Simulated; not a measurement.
# The substitutional impurity As_Al in Al2O3 (R-3c) at charge 0

One charge state (0) of a substitutional impurity in Al2O3 (R-3c), run in a cell of 80 host atoms with 1 Al taken out and 1 As put in.

Main program and level: unnamed code; plane-wave PAW DFT, PBEsol; relaxation and single points of a defect supercell.

**1. Starting point**

The cell holds 80 atoms: 31 Al, 1 As and 48 O. Cell: a = 10.278 Å, b = 10.278 Å, c = 10.278 Å, α = 55.3°, β = 55.3°, γ = 55.3°. It derives from Al2O3 (space group R-3c). Nearest the centre at fractional (0.426, 0.426, 0.426): As2 at 0.00 Å, O49 at 1.86 Å, O20 at 1.86 Å, O26 at 1.86 Å, O47 at 1.97 Å, O25 at 1.97 Å, O18 at 1.97 Å, Al1 at 2.66 Å.

Known beforehand: the electronic dielectric constant, (3.29, 3.29, 3.26), and the static one, (9.66, 9.66, 11.75), from a response run on this crystal (DFPT, PBEsol) at that run's own cell.

The cell's shortest repeat is 9.5 Å.

**2. Relaxing the atoms, PBEsol**

Each atom starts 0.05 Å or so off its site in a random direction: a symmetric start keeps its symmetry, and would miss off-centre moves and Jahn–Teller distortions. Forces are taken at one point at (¼, ¼, ¼).

q0.relax/input.yaml

```yaml
crystal:
  lattice:
    - [4.77330533, 2.75586912, 8.67524507]
    - [-4.77330533, 2.75586912, 8.67524507]
    - [0.0, -5.51173823, 8.67524507]
  atoms:
    - { symbol: Al, position: [0.3239766, 0.3239766, 0.3239766] }
    - { symbol: As, position: [0.4260234, 0.4260234, 0.4260234] }
    - { symbol: Al, position: [0.0739766, 0.0739766, 0.0739766] }
    - { symbol: Al, position: [0.1760234, 0.1760234, 0.1760234] }
    - { symbol: O, position: [0.22208415, 0.02791585, 0.375] }
    - { symbol: O, position: [0.47208415, 0.125, 0.27791585] }
    - { symbol: O, position: [0.02791585, 0.375, 0.22208415] }
    - { symbol: O, position: [0.375, 0.22208415, 0.02791585] }
    - { symbol: O, position: [0.125, 0.27791585, 0.47208415] }
    - { symbol: O, position: [0.27791585, 0.47208415, 0.125] }
    - { symbol: Al, position: [0.3239766, 0.3239766, 0.8239766] }
    - { symbol: Al, position: [0.4260234, 0.4260234, 0.9260234] }
    - { symbol: Al, position: [0.0739766, 0.0739766, 0.5739766] }
    - { symbol: Al, position: [0.1760234, 0.1760234, 0.6760234] }
    - { symbol: O, position: [0.22208415, 0.02791585, 0.875] }
    - { symbol: O, position: [0.47208415, 0.125, 0.77791585] }
    - { symbol: O, position: [0.02791585, 0.375, 0.72208415] }
    - { symbol: O, position: [0.375, 0.22208415, 0.52791585] }
    - { symbol: O, position: [0.125, 0.27791585, 0.97208415] }
    - { symbol: O, position: [0.27791585, 0.47208415, 0.625] }
    - { symbol: Al, position: [0.3239766, 0.8239766, 0.3239766] }
    - { symbol: Al, position: [0.4260234, 0.9260234, 0.4260234] }
    - { symbol: Al, position: [0.0739766, 0.5739766, 0.0739766] }
    - { symbol: Al, position: [0.1760234, 0.6760234, 0.1760234] }
    - { symbol: O, position: [0.22208415, 0.52791585, 0.375] }
    - { symbol: O, position: [0.47208415, 0.625, 0.27791585] }
    - { symbol: O, position: [0.02791585, 0.875, 0.22208415] }
    - { symbol: O, position: [0.375, 0.72208415, 0.02791585] }
    - { symbol: O, position: [0.125, 0.77791585, 0.47208415] }
    - { symbol: O, position: [0.27791585, 0.97208415, 0.125] }
    - { symbol: Al, position: [0.3239766, 0.8239766, 0.8239766] }
    - { symbol: Al, position: [0.4260234, 0.9260234, 0.9260234] }
    - { symbol: Al, position: [0.0739766, 0.5739766, 0.5739766] }
    - { symbol: Al, position: [0.1760234, 0.6760234, 0.6760234] }
    - { symbol: O, position: [0.22208415, 0.52791585, 0.875] }
    - { symbol: O, position: [0.47208415, 0.625, 0.77791585] }
    - { symbol: O, position: [0.02791585, 0.875, 0.72208415] }
    - { symbol: O, position: [0.375, 0.72208415, 0.52791585] }
    - { symbol: O, position: [0.125, 0.77791585, 0.97208415] }
    - { symbol: O, position: [0.27791585, 0.97208415, 0.625] }
    - { symbol: Al, position: [0.8239766, 0.3239766, 0.3239766] }
    - { symbol: Al, position: [0.9260234, 0.4260234, 0.4260234] }
    - { symbol: Al, position: [0.5739766, 0.0739766, 0.0739766] }
    - { symbol: Al, position: [0.6760234, 0.1760234, 0.1760234] }
    - { symbol: O, position: [0.72208415, 0.02791585, 0.375] }
    - { symbol: O, position: [0.97208415, 0.125, 0.27791585] }
    - { symbol: O, position: [0.52791585, 0.375, 0.22208415] }
    - { symbol: O, position: [0.875, 0.22208415, 0.02791585] }
    - { symbol: O, position: [0.625, 0.27791585, 0.47208415] }
    - { symbol: O, position: [0.77791585, 0.47208415, 0.125] }
    - { symbol: Al, position: [0.8239766, 0.3239766, 0.8239766] }
    - { symbol: Al, position: [0.9260234, 0.4260234, 0.9260234] }
    - { symbol: Al, position: [0.5739766, 0.0739766, 0.5739766] }
    - { symbol: Al, position: [0.6760234, 0.1760234, 0.6760234] }
    - { symbol: O, position: [0.72208415, 0.02791585, 0.875] }
    - { symbol: O, position: [0.97208415, 0.125, 0.77791585] }
    - { symbol: O, position: [0.52791585, 0.375, 0.72208415] }
    - { symbol: O, position: [0.875, 0.22208415, 0.52791585] }
    - { symbol: O, position: [0.625, 0.27791585, 0.97208415] }
    - { symbol: O, position: [0.77791585, 0.47208415, 0.625] }
    - { symbol: Al, position: [0.8239766, 0.8239766, 0.3239766] }
    - { symbol: Al, position: [0.9260234, 0.9260234, 0.4260234] }
    - { symbol: Al, position: [0.5739766, 0.5739766, 0.0739766] }
    - { symbol: Al, position: [0.6760234, 0.6760234, 0.1760234] }
    - { symbol: O, position: [0.72208415, 0.52791585, 0.375] }
    - { symbol: O, position: [0.97208415, 0.625, 0.27791585] }
    - { symbol: O, position: [0.52791585, 0.875, 0.22208415] }
    - { symbol: O, position: [0.875, 0.72208415, 0.02791585] }
    - { symbol: O, position: [0.625, 0.77791585, 0.47208415] }
    - { symbol: O, position: [0.77791585, 0.97208415, 0.125] }
    - { symbol: Al, position: [0.8239766, 0.8239766, 0.8239766] }
    - { symbol: Al, position: [0.9260234, 0.9260234, 0.9260234] }
    - { symbol: Al, position: [0.5739766, 0.5739766, 0.5739766] }
    - { symbol: Al, position: [0.6760234, 0.6760234, 0.6760234] }
    - { symbol: O, position: [0.72208415, 0.52791585, 0.875] }
    - { symbol: O, position: [0.97208415, 0.625, 0.77791585] }
    - { symbol: O, position: [0.52791585, 0.875, 0.72208415] }
    - { symbol: O, position: [0.875, 0.72208415, 0.52791585] }
    - { symbol: O, position: [0.625, 0.77791585, 0.97208415] }
    - { symbol: O, position: [0.77791585, 0.97208415, 0.625] }
  host:
    repeats: [2, 2, 2]
    atoms:
      - { symbol: Al, position: [0.6479532, 0.6479532, 0.6479532] }
      - { symbol: Al, position: [0.8520468, 0.8520468, 0.8520468] }
      # ... 8 more atoms of the perfect host
basis:
  ecutwfc: 420
  xc_grid: 2
hamiltonian:
  xc: pbesol
  pseudopotentials: { kind: paw, paw: { folder: soft_1 }, xc_functional: pbe }
kpoints:
  mp_grid: { grid: [1, 1, 1], shift: [0.25, 0.25, 0.25] }
scf:
  occupations: { method: fixed }
  max_iter: 100
output:
  forces: true
  charged_corrections:
    epsilon: [3.29, 3.29, 3.26]
    static_epsilon: [9.66, 9.66, 11.75]
    defect_position: [0.426023, 0.426023, 0.426023]
relax:
  f_tol: 0.02
  max_steps: 80
  random_displacement: { amplitude: 0.05, seed: 3127 }
checkpoint:
  write: "../q0.relax.run"
  compress: false
  write_wavefunctions: true
  write_every: 100000
```

Started as:

```
dft run input.yaml --threads 4 --pin off --max-ram 7536MiB --backend cpu --events-out ev --progress --plain --runs-dir out
```

Numbers of over 12 decimals in the logs are rounded to 6 here.

Output:

```text
[... repeated set-up lines and file paths are left out, and long positions are rounded to six places ...]
Engine: dft, aarch64-unknown-linux-gnu
Pseudopotentials: kind: paw
Pseudopotential: Al, paw, valence charge 3, recommended cutoff 420 eV (normal), soft_1/Al.paw
Pseudopotential: As, paw, valence charge 15, recommended cutoff 420 eV (normal), soft_1/As.paw
Pseudopotential: O, paw, valence charge 6, recommended cutoff 420 eV (normal), soft_1/O.paw
Functional definition: PBEsol
  exchange = pbesol_x
  correlation = pbesol_c
Crystal: 80 atoms, lattice volume = 684.717 Å³
Basis set: ecut = 420 eV, 13355 PW (Γ), exchange–correlation on 144×144×144 points (8 copies of the dense FFT grid, shifted against one another)
Bands: 278, of which v1, the nominal top of the filled ones, is band 198 counted from 1 (197 counted from 0)
Symmetry: 1 space group operations
k-points: 1
Non-local potential: Al, projectors of the file, l = 0: 2, l = 1: 2, l = 2: 1
Non-local potential: As, projectors of the file, l = 0: 2, l = 1: 2, l = 2: 3, l = 3: 1
Non-local potential: O, projectors of the file, l = 0: 2, l = 1: 2, l = 2: 1
PAW form: soft (Blöchl's): semilocal exchange-correlation on the pseudo side does not see the compensation charge
PAW frozen core: Al, regenerated for the run's functional, and the local potential with it (the file was generated under x = pbe(κ = 0.804, μ = 0.219515), c = pbe(β = 0.066725))
PAW frozen core: As, regenerated for the run's functional, and the local potential with it (the file was generated under x = pbe(κ = 0.804, μ = 0.219515), c = pbe(β = 0.066725))
PAW frozen core: O, regenerated for the run's functional, and the local potential with it (the file was generated under x = pbe(κ = 0.804, μ = 0.219515), c = pbe(β = 0.066725))
PAW one-centre angular grid: Al, 110 points (default); XC on 64 Gauss nodes
PAW one-centre angular grid: As, 590 points (default); XC on 64 Gauss nodes
PAW one-centre angular grid: O, 110 points (default); XC on 64 Gauss nodes
Initial density: superposition of atomic densities (chi_scale 0.1, normalization cell, long waves kept (reshape's long-wave potential 0.31 eV rms))
Initial wavefunctions: pseudopotential atomic-orbital guess
Functional: x = pbesol(κ = 0.804, μ = 0.123457), c = pbesol(β = 0.046)
SCF iter   1: F=—  HF=-48134.593932 eV  |F-HF|=—  |Δ(HF+E_count)|=         —  Δρ=1.17e-1  dr2=9.02e1  ethr=3.10e-3  ⟨swp⟩=5.0  Hψ=898  notcnv=0  defer=78
preconditioner: auto → Resta (q_TF=auto, 2.490 Å⁻¹)  ε∞=3.3  [insulator: Δε(μ)=3.650 eV  Ē_g=18.234 eV  n_scr=174 (ndim 8)  ℏωp=27.9 eV  f_vac=0.000  ε∞_Penn≈3.3]
SCF iter   2: F=—  HF=-48110.298561 eV  |F-HF|=—  |Δ(HF+E_count)|=    2.43e1  Δρ=4.19e-2  dr2=6.65e0  ethr=3.10e-3  ⟨swp⟩=3.0  Hψ=490  notcnv=0  defer=78
SCF iter   3: F=—  HF=-48108.748877 eV  |F-HF|=—  |Δ(HF+E_count)|=    1.55e0  Δρ=2.02e-2  dr2=1.70e0  ethr=1.68e-3  ⟨swp⟩=2.0  Hψ=206  notcnv=0  defer=78
SCF iter   4: F=—  HF=-48108.436287 eV  |F-HF|=—  |Δ(HF+E_count)|=   3.13e-1  Δρ=1.76e-3  dr2=1.30e-2  ethr=4.30e-4  ⟨swp⟩=2.0  Hψ=486  notcnv=0  defer=78
SCF iter   5: F=—  HF=-48108.442732 eV  |F-HF|=—  |Δ(HF+E_count)|=   6.44e-3  Δρ=9.07e-4  dr2=4.32e-3  ethr=3.28e-6  ⟨swp⟩=3.0  Hψ=404  notcnv=0  defer=78
SCF iter   6: F=—  HF=-48108.441884 eV  |F-HF|=—  |Δ(HF+E_count)|=   8.48e-4  Δρ=2.41e-4  dr2=3.51e-4  ethr=1.09e-6  ⟨swp⟩=2.0  Hψ=403  notcnv=0  defer=78
SCF iter   7: F=—  HF=-48108.442039 eV  |F-HF|=—  |Δ(HF+E_count)|=   1.54e-4  Δρ=1.43e-4  dr2=1.18e-4  ethr=8.87e-8  ⟨swp⟩=2.0  Hψ=476  notcnv=0  defer=78
SCF iter   8: F=-48108.442032 eV  HF=-48108.442034 eV  |F-HF|=2.13e-6  |Δ(HF+E_count)|=   4.28e-6  Δρ=3.31e-5  dr2=7.78e-6  ethr=2.53e-9  ⟨swp⟩=3.0  Hψ=904  notcnv=0
SCF 1 converged in 8 iterations: F = -48108.442032 eV  dr2 = 7.78e-6
  greatest PAW one-centre occupation: 1.000 electrons in one spin orbital (limit 2), on the As atom at site 1 (counted from 0), in its partial waves of l = 2
relax step   1: F+E_penalty+E_count = -48108.44203230 eV  Δ(F+E_penalty+E_count) = +0.000e0 eV  max|allowed force component| = 4.018e0 eV/Å  Δτ_max = 0.0000 Å  (8 SCF iters, dr2 threshold 1.00e-5 eV, accepted)
[... the SCF cycles and remarks between the steps are left out from here to the last step ...]
relax step   2: F+E_penalty+E_count = -48111.11199565 eV  Δ(F+E_penalty+E_count) = -2.670e0 eV  max|allowed force component| = 1.792e0 eV/Å  Δτ_max = 0.1111 Å  (6 SCF iters, dr2 threshold 1.00e-4 eV, accepted)
relax step   3: F+E_penalty+E_count = -48112.32089049 eV  Δ(F+E_penalty+E_count) = -1.209e0 eV  max|allowed force component| = 3.791e-1 eV/Å  Δτ_max = 0.1314 Å  (6 SCF iters, dr2 threshold 1.00e-4 eV, accepted)
relax step   4: F+E_penalty+E_count = -48112.35840840 eV  Δ(F+E_penalty+E_count) = -3.752e-2 eV  max|allowed force component| = 6.146e-2 eV/Å  Δτ_max = 0.0319 Å  (6 SCF iters, dr2 threshold 8.98e-6 eV, accepted)
SCF iter   1: F=—  HF=-48112.358760 eV  |F-HF|=—  |Δ(HF+E_count)|=         —  Δρ=2.53e-4  dr2=3.74e-4  ethr=1.27e-6  ⟨swp⟩=4.0  Hψ=543  notcnv=0  defer=78
SCF iter   2: F=—  HF=-48112.358641 eV  |F-HF|=—  |Δ(HF+E_count)|=   1.19e-4  Δρ=1.17e-4  dr2=9.52e-5  ethr=9.44e-8  ⟨swp⟩=2.0  Hψ=485  notcnv=0  defer=78
SCF iter   3: F=—  HF=-48112.359089 eV  |F-HF|=—  |Δ(HF+E_count)|=   4.48e-4  Δρ=4.51e-5  dr2=1.05e-5  ethr=2.40e-8  ⟨swp⟩=2.0  Hψ=401  notcnv=0  defer=78
SCF iter   4: F=—  HF=-48112.359087 eV  |F-HF|=—  |Δ(HF+E_count)|=   1.71e-6  Δρ=1.76e-5  dr2=1.88e-6  ethr=2.66e-9  ⟨swp⟩=2.0  Hψ=400  notcnv=0  defer=78
SCF iter   5: F=—  HF=-48112.359087 eV  |F-HF|=—  |Δ(HF+E_count)|=   2.91e-7  Δρ=6.05e-6  dr2=2.13e-7  ethr=4.74e-10  ⟨swp⟩=2.0  Hψ=347  notcnv=0  defer=78
SCF iter   6: F=-48112.359086 eV  HF=-48112.359086 eV  |F-HF|=2.73e-9  |Δ(HF+E_count)|=   5.22e-8  Δρ=1.55e-6  dr2=1.43e-8  ethr=2.53e-11  ⟨swp⟩=4.0  Hψ=780  notcnv=0
SCF 5 converged in 6 iterations: F = -48112.359086 eV  dr2 = 1.43e-8
relax step   5: F+E_penalty+E_count = -48112.35908647 eV  Δ(F+E_penalty+E_count) = -6.781e-4 eV  max|allowed force component| = 1.205e-2 eV/Å  Δτ_max = 0.0035 Å  (6 SCF iters, accepted)
NSCF: frozen V_eff on 1 k-points
the band table was solved once a step of the walk had ended and its energy, with any forces and stress, was formed, with the checks that follow a solve (1422 applications of the Hamiltonian). They found nothing against the state; [...]
SCF converged after 6 iterations
Free energy (F): -48112.359086 eV
Harris-Foulkes:  -48112.359086 eV  (|F-HF|=2.73e-9)
Internal energy: -48112.359086 eV  (E = F + TS)
E sigma→0 (E₀):  -48112.359086 eV
Fermi energy:    9.772274 eV
--- Per-component energies (eV) ---
  E_band       = 256.298591
  E_kinetic    = 9172.904025
  E_local      = -18036.099594  (includes V_loc(G=0)·N_el)
  E_nonlocal   = 2430.974900
  E_hartree    = 7243.333193
  E_xc         = -4714.596976
  E_vxc        = -5461.143846  (∫ρ·V_xc dr)
  E_paw        = -23694.562254  (= ΣΔE_a)
  E_vpaw       = -2337.040285  (= ΣTr[D̂ρ^β])
  E_aug_tail   = 0.038036  (compensation charges beyond the density's cutoff)
  E_ewald      = -20517.603977
  E_core_change = 3.253561  (= ΣΔE_core)
  E_smearing   = -0.000000  (= −TS)
  E_closure    = -0.000000  (closes the sum)
  Σ components = -48112.359086   (vs F -48112.359086, Δ=0.00e0)
--- Forces (eV/Å), atoms counted from 1 ---
  atom   1  Al     0.00173367    -0.00003641    -0.00502194
  atom   2  As    -0.00153053     0.00342766    -0.01205025
  [... 15 atoms left out ...]
  atom  18  O     -0.00098769     0.00187799     0.00027991
  [... 1 atom left out ...]
  atom  20  O     -0.00321058    -0.00338850     0.00272516
  [... 4 atoms left out ...]
  atom  25  O      0.00341319    -0.00001709     0.00265412
  atom  26  O     -0.00104676     0.00209787     0.00197537
  [... 20 atoms left out ...]
  atom  47  O     -0.00147086    -0.00295732     0.00217400
  [... 1 atom left out ...]
  atom  49  O      0.00434317    -0.00144373     0.00376959
  [... 3 atoms left out ...]
  atom  53  Al    -0.00164794     0.00407367    -0.00191287
  [... 9 atoms left out ...]
  atom  63  Al    -0.00253610    -0.00251905    -0.00127687
  [... 17 atoms left out ...]
  max |Σ_I F_I| component: 2.74e-5 eV/Å
--- Band table (eV) ---
  k-point 0: bands = ["-26.4831", "-26.4830", "-26.4716", "-26.4692", [... 270 left out ...] "20.6089", "20.6693", "20.7395", "20.8105"]
--- Relaxed structure (5 steps of the walk, 5 accepted, 0 SCFs on fresh bases) ---
  F+E_penalty+E_count = -48112.35908647 eV   max|allowed force component| = 1.205e-2 eV/Å
  atoms:
    - { symbol: Al, position: [0.324314, 0.324315, 0.323388] }
    - { symbol: As, position: [0.430533, 0.430423, 0.429642] }
    [... 15 atoms left out ...]
    - { symbol: O, position: [0.378028, 0.209841, 0.528677] }
    [... 1 atom left out ...]
    - { symbol: O, position: [0.257176, 0.473524, 0.647256] }
    [... 4 atoms left out ...]
    - { symbol: O, position: [0.209825, 0.529540, 0.377103] }
    - { symbol: O, position: [0.473617, 0.648148, 0.256216] }
    [... 20 atoms left out ...]
    - { symbol: O, position: [0.529587, 0.377979, 0.208928] }
    [... 1 atom left out ...]
    - { symbol: O, position: [0.648157, 0.257138, 0.472665] }
    [... 3 atoms left out ...]
    - { symbol: Al, position: [0.577956, 0.068066, 0.574596] }
    [... 9 atoms left out ...]
    - { symbol: Al, position: [0.575484, 0.577901, 0.067229] }
    [... 17 atoms left out ...]
```

Wall time 48 s (4 threads of Arm Neoverse V1, shared host); peak memory 1.4 GiB; 3 min of CPU time.

Relaxation path:

```tsv
step	energy less that of the first step (eV)	largest force component (eV/Å)
1	0.0000	4.0176
2	-2.6700	1.7924
3	-3.8789	0.3791
4	-3.9164	0.0615
5	-3.9171	0.0121
```

The atoms that moved most (Å, from the sites as typed, ahead of the random displacement, the mean shift of all atoms taken out):

```tsv
atom	dx	dy	dz	length
O26	-0.103	0.183	0.028	0.212
O20	-0.106	-0.181	0.028	0.212
O49	0.210	-0.002	0.028	0.211
As2	0.000	0.000	0.111	0.111
O25	-0.066	-0.046	-0.071	0.108
O47	-0.006	0.080	-0.071	0.108
O18	0.073	-0.035	-0.071	0.107
Al41	0.034	0.030	0.025	0.052
```

The largest force component ends at 0.0121 eV/Å, within the tolerance of 0.02 eV/Å. The energy fell by 3.92 eV, counted from the randomly displaced start.

Neighbours of As2 at the end:

```tsv
atom	distance (Å)
O49	2.017
O20	2.018
O26	2.018
O18	2.147
O47	2.148
O25	2.148
Al1	2.764
Al53	2.868
Al33	2.868
Al63	2.868
```

(Continued in part 2 of 2.)

[Logs are printed without paths, hosts, clocks, repeated set-up lines and the standing remarks that a program may print on its own settings, such as how far it seeks lower states.]

[Hosts, paths, dates, database ids (printed as entryN), source tags and the programs' standing remarks are cut or masked in the printed files.]

[A defect's name tells the site on which it was built; relaxed atoms can leave that site.]

[For some hosts the program warned that the k-mesh of the response run may be too coarse for force constants and the static dielectric constant; such warnings are not shown here.]
